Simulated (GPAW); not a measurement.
# Mg2Ge (Fm-3m): G0W0 on several meshes in GPAW

Wanted: mesh dependence and cost of G0W0 for Mg2Ge (Fm-3m).

Method: LDA and many-body steps on it, plane waves, in GPAW 26.7.0.

The database entry behind the starting cell differs from later determinations by our own check (0.1 to 0.3 % short, probably kX units), so it need not match the best structure at ambient conditions.

### Step 1. Starting point

It takes space group Fm-3m (No. 225, cubic). The conventional cell has a = 6.378 Å, b = 6.378 Å, c = 6.378 Å, α = 90.00°, β = 90.00°, γ = 90.00°. Mg has 4 Ge at 2.76 Å nearest. Nearest to Ge lie 8 Mg at 2.76 Å. Farther neighbours are not listed.

Coordinates:

```xyz
3
Lattice="0.0000 3.1890 3.1890 3.1890 0.0000 3.1890 3.1890 3.1890 0.0000" Properties=species:S:1:pos:R:3 pbc="T T T"
Mg    1.5945    1.5945    1.5945
Mg    4.7835    4.7835    4.7835
Ge    0.0000    0.0000    0.0000
```

The cell and positions come from the Crystallography Open Database and are kept as given unless a step says otherwise.

### Step 2. Empty states on the mesh, 4×4×4 mesh, 308 bands

This step: GPAW 26.7.0; DFT, LDA, plane waves, PAW.

The sums over transitions need many empty states on a uniform mesh; this step solves for them.

File run.py:

```python
import json
import numpy as np
from gpaw.mpi import world
from gpaw import GPAW

calc = GPAW('gs.gpw').fixed_density(kpts={'size': (4, 4, 4), 'gamma': True},
    parallel={'domain': 1, 'band': 1},
    txt='nscf.txt')
calc.diagonalize_full_hamiltonian(nbands=308)
calc.write('full.gpw', mode='all')
res = {}
kpts = calc.get_ibz_k_points()
res['kpts'] = kpts
res['eigenvalues'] = [calc.get_eigenvalues(kpt=k) for k in range(len(kpts))]
res['n_electrons'] = calc.get_number_of_electrons()

if world.rank == 0:
    with open('result.json', 'w') as f:
        json.dump(res, f, default=lambda x: x.tolist())
```

The run is started by

```bash
> mpirun -n 4 gpaw python run.py
```

Numbers of over 12 decimals in the logs are rounded to 6 here.

Output:

```text
Diagonalizing LCAO Hamiltonian
Converting LCAO to pw mode
convergence criteria:
- Maximum integral of absolute [eigenst]ate change: 4e-08 eV^2 / valence electron
maximum number of iterations: 100

SCF iterations
|iter     |     time |      energy | eigst |  dens |
|iter:   1|  |             | +0.42 |       |
|iter:   2|  |             | -1.84 |       |
|iter:   3|  |             | -3.34 |       |
|iter:   4|  |             | -5.00 |       |
|iter:   5|  |             | -6.32 |       |
|iter:   6|  |             | -7.69c|       |
SCF steps: 6
  __  _  _
 | _ |_)|_||  |
 |__||  | ||/\| - 26.7.0

Input parameters:
  mode=PW(ecut=450.000000),
  convergence={'density': 1e-06, 'bands': -3},
  gpts=array([24, 24, 24]),
  kpts=MonkhorstPack(size=(4, 4, 4), gamma=True),
  maxiter=100,
  nbands=19,
  occupations=Occupations(name='fermi-dirac', width=0.001, fixmagmom=False),
  parallel={'domain': 1, 'band': 1},
  xc=XC(name='LDA')
Matrix size: 1411x1411
# Writing to full.gpw (mode='all')
  [... matrices ...]

timing:  # [seconds]
  Total: 6.643  # ━━━━━━━━━━━━━━━━━━━━━━━━━━━━━━━━━━━━━━━━━━━━━━━━━━━━━━━━━━━
```

Run time: 10 s. Hardware: 4 MPI ranks of Arm Neoverse V1, shared host; peak memory 1.4 GiB.

Numbers from this step:

```
gap                                                           : 0.1141 eV
k of the valence top                                          : 0, 0, 0
k of the conduction bottom                                    : 0.5, 0.5, 0
least direct gap                                              : 0.9275 eV
k points computed                                             : 8
lowest point of the top converged band, above the valence top : 148.1755 eV
```

On this mesh the gap is 0.114 eV.

### Step 3. 4×4×4

Now the one-shot GW correction: screening in the RPA, then the self-energy of the levels asked for.

This step: G0W0 on LDA, plane waves, PAW.

File run.py:

```python
import json
import numpy as np
from gpaw.mpi import world
from gpaw.response.g0w0 import G0W0

gw = G0W0('full.gpw',
    filename='gw',
    kpts=[0, 5],
    bands=(10, 14),
    ecut=96,
    nbands=138,
    integrate_gamma='WS',
    ppa=True)
gw.calculate()
res = {mode: {k: v for k, v in r.items() if k != 'sigma_eskwn'}
       for mode, r in gw.all_results.items()}

if world.rank == 0:
    with open('result.json', 'w') as f:
        json.dump(res, f, default=lambda x: x.tolist())
```

The run is started by

```bash
> mpirun -n 4 gpaw python run.py
```

Output:

```text
Using integrator: PointIntegrator
FrequencyGridDescriptor(from 0.000+0.000j to 0.000+27.211j eV, 2 points)
Nonperiodic BCs:  [False False False]
Using integrator: PointIntegrator
FrequencyGridDescriptor(from 0.000+0.000j to 0.000+27.211j eV, 2 points)
Nonperiodic BCs:  [False False False]
  ___  _ _ _
 |   || | | |
 | | || | | |
 |__ ||_____|
 |___|

BZ k-points: Symmetries present (total): 48

  [... matrices ...]
64 k-points: 4 x 4 x 4 Monkhorst-Pack grid + [1/8,1/8,1/8]
8 k-points in the irreducible part of the Brillouin zone
       k-points in crystal coordinates                weights
   0:     0.00000000    0.00000000    0.00000000          1/64
   1:     0.25000000    0.25000000    0.00000000          6/64
   2:     0.25000000    0.25000000    0.25000000          8/64
   3:     0.50000000    0.25000000   -0.25000000          6/64
   4:     0.50000000    0.25000000    0.25000000         12/64
   5:     0.50000000    0.50000000    0.00000000          3/64
   6:     0.50000000    0.50000000    0.25000000         24/64
   7:     0.50000000    0.50000000    0.50000000          4/64

Distributing spins, k-points and bands (1 x 2 x 4) over 4 processes
Number of blocks: 1

Quasi particle states:
k-points (IBZ indices): [0, 5]
Band range: (10, 14)
  [... matrices ...]
Computational parameters:
Plane wave cut-off: 96 eV
Number of bands: 138
Coulomb cutoff: None
Broadening: 0.1 eV

fxc modes: GW
Kernel: RPA
Using Godby-Needs plasmon-pole approximation:
  Fitting energy: i*E0, E0 = 1.000 Hartree
Summing all q:

Calculating screened Coulomb potential
No Coulomb truncation
FrequencyGridDescriptor(from 0.000+0.000j to 0.000+27.211j eV, 2 points)
Removing empty qpoint cache files...

Calculating chi0 body with:
    Ground state adapter containing:
    Number of spins: 1
    Number of kpoints: 64
    Number of irreducible kpoints: 8
    Number of completely occupied states: 12
    Number of partially occupied states: 12
    Occupied states memory: 2.53125 M / cpu

    Linear response parametrization:
    q_c: [0.0, 0.0, 0.0]
    Number of frequency points: 2
    Planewave cutoff: 96.0
    Number of bands: 138
    Number of planewaves: 137
    Broadening (eta): 1e-06
    comm.size: 4
    kncomm.size: 4
    blockcomm.size: 1

    Memory estimate of potentially large arrays:
        chi0_wGG: 0.572784 M / cpu
Integrating chi0 body.

Symmetries of q_c:
    Direct symmetries (Uq -> q): 48
    Indirect symmetries (TUq -> q): 0
In total 48 allowed symmetries.

  [... matrices ...]
8 groups of equivalent kpoints. 87.5% reduction.

Integral kind: response function
Integrating chi0 head and wings.

Symmetries of q_c:
    Direct symmetries (Uq -> q): 48
    Indirect symmetries (TUq -> q): 0
In total 48 allowed symmetries.

  [... matrices ...]
8 groups of equivalent kpoints. 87.5% reduction.

Integral kind: response function wings

Calculating chi0 body with:
    Ground state adapter containing:
    Number of spins: 1
    Number of kpoints: 64
    Number of irreducible kpoints: 8
    Number of completely occupied states: 12
    Number of partially occupied states: 12
    Occupied states memory: 2.53125 M / cpu

    Linear response parametrization:
[... the further q-points ...]

Results:
f:      Occupation numbers
eps:     KS-eigenvalues [eV]
vxc:     KS vxc [eV]
exx:     Exact exchange [eV]
sigma:   Self-energies [eV]
dsigma:  Self-energy derivatives
Z:       Renormalization factors
qp:      QP-energies [eV]

k-point 0 (0): (0.000, 0.000, 0.000)                GW
band       f     eps     vxc     exx   sigma  dsigma       Z      qp
                                                                   GW
  10   1.000   4.334 -12.118 -13.069   0.691  -0.297   0.771   4.133
  11   1.000   4.334 -12.118 -13.069   0.690  -0.297   0.771   4.133
  12   0.000   5.261 -12.528  -8.254  -3.534  -0.284   0.779   5.838
  13   0.000   7.115 -10.413  -6.189  -4.001  -0.295   0.772   7.287

k-point 1 (5): (0.500, 0.500, 0.000)                GW
band       f     eps     vxc     exx   sigma  dsigma       Z      qp
                                                                   GW
  10   1.000   2.319 -11.236 -13.103   1.407  -0.324   0.755   1.972
  11   1.000   2.319 -11.236 -13.103   1.407  -0.324   0.755   1.972
  12   0.000   4.448  -8.559  -5.051  -3.446  -0.276   0.784   4.496
  13   0.000   4.790 -10.361  -6.619  -3.484  -0.288   0.776   4.990
```

Elapsed: 37 s, on 4 MPI ranks; peak memory 1.2 GiB; 2.5 min of CPU time.

This step gave:

| Quantity | Value |
| --- | --- |
| G0W0 gap on the points computed | 0.3632 eV |
| least direct G0W0 gap on the computed points | 1.706 eV |
| Z at the valence top | 0.7710 |
| Z at the conduction bottom | 0.7835 |
| starting gap on the mesh | 0.1141 eV |
| k of the valence top | 0, 0, 0 |
| k of the conduction bottom | 0.5, 0.5, 0 |

The gap on the mesh goes from 0.11 eV to 0.36 eV, a correction of +0.25 eV.

### Step 4. Empty states on the mesh, 2×2×2 mesh, 148 bands

This step: DFT, LDA, plane waves, PAW.

File run.py:

```python
import json
import numpy as np
from gpaw.mpi import world
from gpaw import GPAW

calc = GPAW('gs.gpw').fixed_density(kpts={'size': (2, 2, 2), 'gamma': True},
    parallel={'domain': 1, 'band': 1},
    txt='nscf.txt')
calc.diagonalize_full_hamiltonian(nbands=148)
calc.write('full.gpw', mode='all')
res = {}
kpts = calc.get_ibz_k_points()
res['kpts'] = kpts
res['eigenvalues'] = [calc.get_eigenvalues(kpt=k) for k in range(len(kpts))]
res['n_electrons'] = calc.get_number_of_electrons()

if world.rank == 0:
    with open('result.json', 'w') as f:
        json.dump(res, f, default=lambda x: x.tolist())
```

The run is started by

```bash
> mpirun -n 3 gpaw python run.py
```

Output:

```text
Diagonalizing LCAO Hamiltonian
Converting LCAO to pw mode
convergence criteria:
- Maximum integral of absolute [eigenst]ate change: 4e-08 eV^2 / valence electron
maximum number of iterations: 100

SCF iterations
|iter     |     time |      energy | eigst |  dens |
|iter:   1|  |             | +0.32 |       |
|iter:   2|  |             | -1.38 |       |
|iter:   3|  |             | -3.31 |       |
|iter:   4|  |             | -4.79 |       |
|iter:   5|  |             | -6.33 |       |
|iter:   6|  |             | -7.49c|       |
SCF steps: 6
  __  _  _
 | _ |_)|_||  |
 |__||  | ||/\| - 26.7.0

Input parameters:
  mode=PW(ecut=450.000000),
  convergence={'density': 1e-06, 'bands': -3},
  gpts=array([24, 24, 24]),
  kpts=MonkhorstPack(size=(2, 2, 2), gamma=True),
  maxiter=100,
  nbands=19,
  occupations=Occupations(name='fermi-dirac', width=0.001, fixmagmom=False),
  parallel={'domain': 1, 'band': 1},
  xc=XC(name='LDA')
Matrix size: 1411x1411
# Writing to full.gpw (mode='all')
  [... matrices ...]

timing:  # [seconds]
  Total: 3.039  # ━━━━━━━━━━━━━━━━━━━━━━━━━━━━━━━━━━━━━━━━━━━━━━━━━━━━━━━━━━━
```

Wall time 6.3 s (3 MPI ranks); peak memory 0.92 GiB.

Numbers from this step:

```
gap                                                           : 0.1141 eV
k of the valence top                                          : 0, 0, 0
k of the conduction bottom                                    : 0.5, 0.5, 0
least direct gap                                              : 0.9275 eV
k points computed                                             : 3
lowest point of the top converged band, above the valence top : 85.5345 eV
```

On this mesh the gap is 0.114 eV.

### Step 5. 2×2×2

This step: G0W0 on LDA, plane waves, PAW.

File run.py:

```python
import json
import numpy as np
from gpaw.mpi import world
from gpaw.response.g0w0 import G0W0

gw = G0W0('full.gpw',
    filename='gw',
    kpts=[0, 1],
    bands=(10, 14),
    ecut=96,
    nbands=138,
    integrate_gamma='WS',
    ppa=True)
gw.calculate()
res = {mode: {k: v for k, v in r.items() if k != 'sigma_eskwn'}
       for mode, r in gw.all_results.items()}

if world.rank == 0:
    with open('result.json', 'w') as f:
        json.dump(res, f, default=lambda x: x.tolist())
```

The run is started by

```bash
> mpirun -n 4 gpaw python run.py
```

Output:

```text
Using integrator: PointIntegrator
FrequencyGridDescriptor(from 0.000+0.000j to 0.000+27.211j eV, 2 points)
Nonperiodic BCs:  [False False False]
Using integrator: PointIntegrator
FrequencyGridDescriptor(from 0.000+0.000j to 0.000+27.211j eV, 2 points)
Nonperiodic BCs:  [False False False]
  ___  _ _ _
 |   || | | |
 | | || | | |
 |__ ||_____|
 |___|

BZ k-points: Symmetries present (total): 48

  [... matrices ...]
8 k-points: 2 x 2 x 2 Monkhorst-Pack grid + [1/4,1/4,1/4]
3 k-points in the irreducible part of the Brillouin zone
       k-points in crystal coordinates                weights
   0:     0.00000000    0.00000000    0.00000000          1/8
   1:     0.50000000    0.50000000    0.00000000          3/8
   2:     0.50000000    0.50000000    0.50000000          4/8

Distributing spins, k-points and bands (1 x 2 x 4) over 4 processes
Number of blocks: 1

Quasi particle states:
k-points (IBZ indices): [0, 1]
Band range: (10, 14)
  [... matrices ...]
Computational parameters:
Plane wave cut-off: 96 eV
Number of bands: 138
Coulomb cutoff: None
Broadening: 0.1 eV

fxc modes: GW
Kernel: RPA
Using Godby-Needs plasmon-pole approximation:
  Fitting energy: i*E0, E0 = 1.000 Hartree
Summing all q:

Calculating screened Coulomb potential
No Coulomb truncation
FrequencyGridDescriptor(from 0.000+0.000j to 0.000+27.211j eV, 2 points)
Removing empty qpoint cache files...

Calculating chi0 body with:
    Ground state adapter containing:
    Number of spins: 1
    Number of kpoints: 8
    Number of irreducible kpoints: 3
    Number of completely occupied states: 12
    Number of partially occupied states: 12
    Occupied states memory: 2.53125 M / cpu

    Linear response parametrization:
    q_c: [0.0, 0.0, 0.0]
    Number of frequency points: 2
    Planewave cutoff: 96.0
    Number of bands: 138
    Number of planewaves: 137
    Broadening (eta): 1e-06
    comm.size: 4
    kncomm.size: 4
    blockcomm.size: 1

    Memory estimate of potentially large arrays:
        chi0_wGG: 0.572784 M / cpu
Integrating chi0 body.

Symmetries of q_c:
    Direct symmetries (Uq -> q): 48
    Indirect symmetries (TUq -> q): 0
In total 48 allowed symmetries.

  [... matrices ...]
3 groups of equivalent kpoints. 62.5% reduction.

Integral kind: response function
Integrating chi0 head and wings.

Symmetries of q_c:
    Direct symmetries (Uq -> q): 48
    Indirect symmetries (TUq -> q): 0
In total 48 allowed symmetries.

  [... matrices ...]
3 groups of equivalent kpoints. 62.5% reduction.

Integral kind: response function wings

Calculating chi0 body with:
    Ground state adapter containing:
    Number of spins: 1
    Number of kpoints: 8
    Number of irreducible kpoints: 3
    Number of completely occupied states: 12
    Number of partially occupied states: 12
    Occupied states memory: 2.53125 M / cpu

    Linear response parametrization:
[... the further q-points ...]

Results:
f:      Occupation numbers
eps:     KS-eigenvalues [eV]
vxc:     KS vxc [eV]
exx:     Exact exchange [eV]
sigma:   Self-energies [eV]
dsigma:  Self-energy derivatives
Z:       Renormalization factors
qp:      QP-energies [eV]

k-point 0 (0): (0.000, 0.000, 0.000)                GW
band       f     eps     vxc     exx   sigma  dsigma       Z      qp
                                                                   GW
  10   1.000   4.334 -12.118 -14.103   1.352  -0.267   0.789   3.835
  11   1.000   4.334 -12.118 -14.103   1.351  -0.267   0.789   3.834
  12   0.000   5.261 -12.528  -7.257  -4.292  -0.254   0.798   6.043
[...]
k-point 1 (1): (0.500, 0.500, 0.000)                GW
band       f     eps     vxc     exx   sigma  dsigma       Z      qp
                                                                   GW
[...]
12   0.000   4.448  -8.559  -4.300  -3.928  -0.246   0.803   4.713
  13   0.000   4.790 -10.361  -5.860  -3.988  -0.254   0.798   5.200
```

Run time: 7.4 s. Hardware: 4 MPI ranks; peak memory 1.2 GiB; 29 s of CPU time.

This step gave:

```yaml
g0w0_gap_on_the_points_computed: 0.8787 eV
least_direct_g0w0_gap_on_the_computed_points: 2.208 eV
z_at_the_valence_top: 0.7892
z_at_the_conduction_bottom: 0.8027
starting_gap_on_the_mesh: 0.1141 eV
k_of_the_valence_top: 0, 0, 0
k_of_the_conduction_bottom: 0.5, 0.5, 0
```

Against G0W0 in GPAW (4×4×4 mesh, 138 bands, screening to 96 eV, Godby-Needs plasmon pole), the gap moves by +0.515 eV.

### Step 6. The runs together

Times are wall times on 4 MPI ranks of Arm Neoverse V1, shared host, good to a factor of about two.

```csv
run,mesh,bands,screening cutoff (eV),DFT gap (eV),gap on the mesh (eV),direct (eV),time
4×4×4,4×4×4,138,96,0.114,0.363,1.706,37 s
2×2×2,2×2×2,138,96,0.114,0.879,2.208,7.4 s
```

### Step 7. Outcome

| Property | Result |
| --- | --- |
| 4×4×4 | 0.363 eV |
| 2×2×2 | 0.879 eV |
| known limits | not at the basis limit; no spin-orbit coupling; coarse k mesh |

2×2×2: +0.515 eV against 4×4×4. Bands and cutoff are finite, so the gap is not at the basis limit. The miss can reach some tenths of an eV and take either sign; the mesh is an error of its own. These stock PAW sets were not made for GW; the filled d or f shell of Ge lies in the frozen core, which bears on start and correction. In the G0W0 runs levels were corrected at 2 k points alone, so a gap called «on the mesh» is the least over those, and an edge elsewhere would be missed. The 4×4×4 mesh is coarse for this cell, which bears on the long-range parts of exchange and screening. The many-body steps are scalar-relativistic: spin-orbit coupling is not in them.

[Paths, hosts, dates, memory and timing lines, banners, echoed tables and standing remarks are left out of the program output.]

[Logs are printed without paths, hosts, clocks, repeated set-up lines and the standing remarks that a program may print on its own settings, such as how far it seeks lower states.]

[Runs of the session that timed out or met a known fault of the program may be left out.]

[Hosts, paths, dates, database ids (printed as entryN), source tags and the programs' standing remarks are cut or masked in the printed files.]
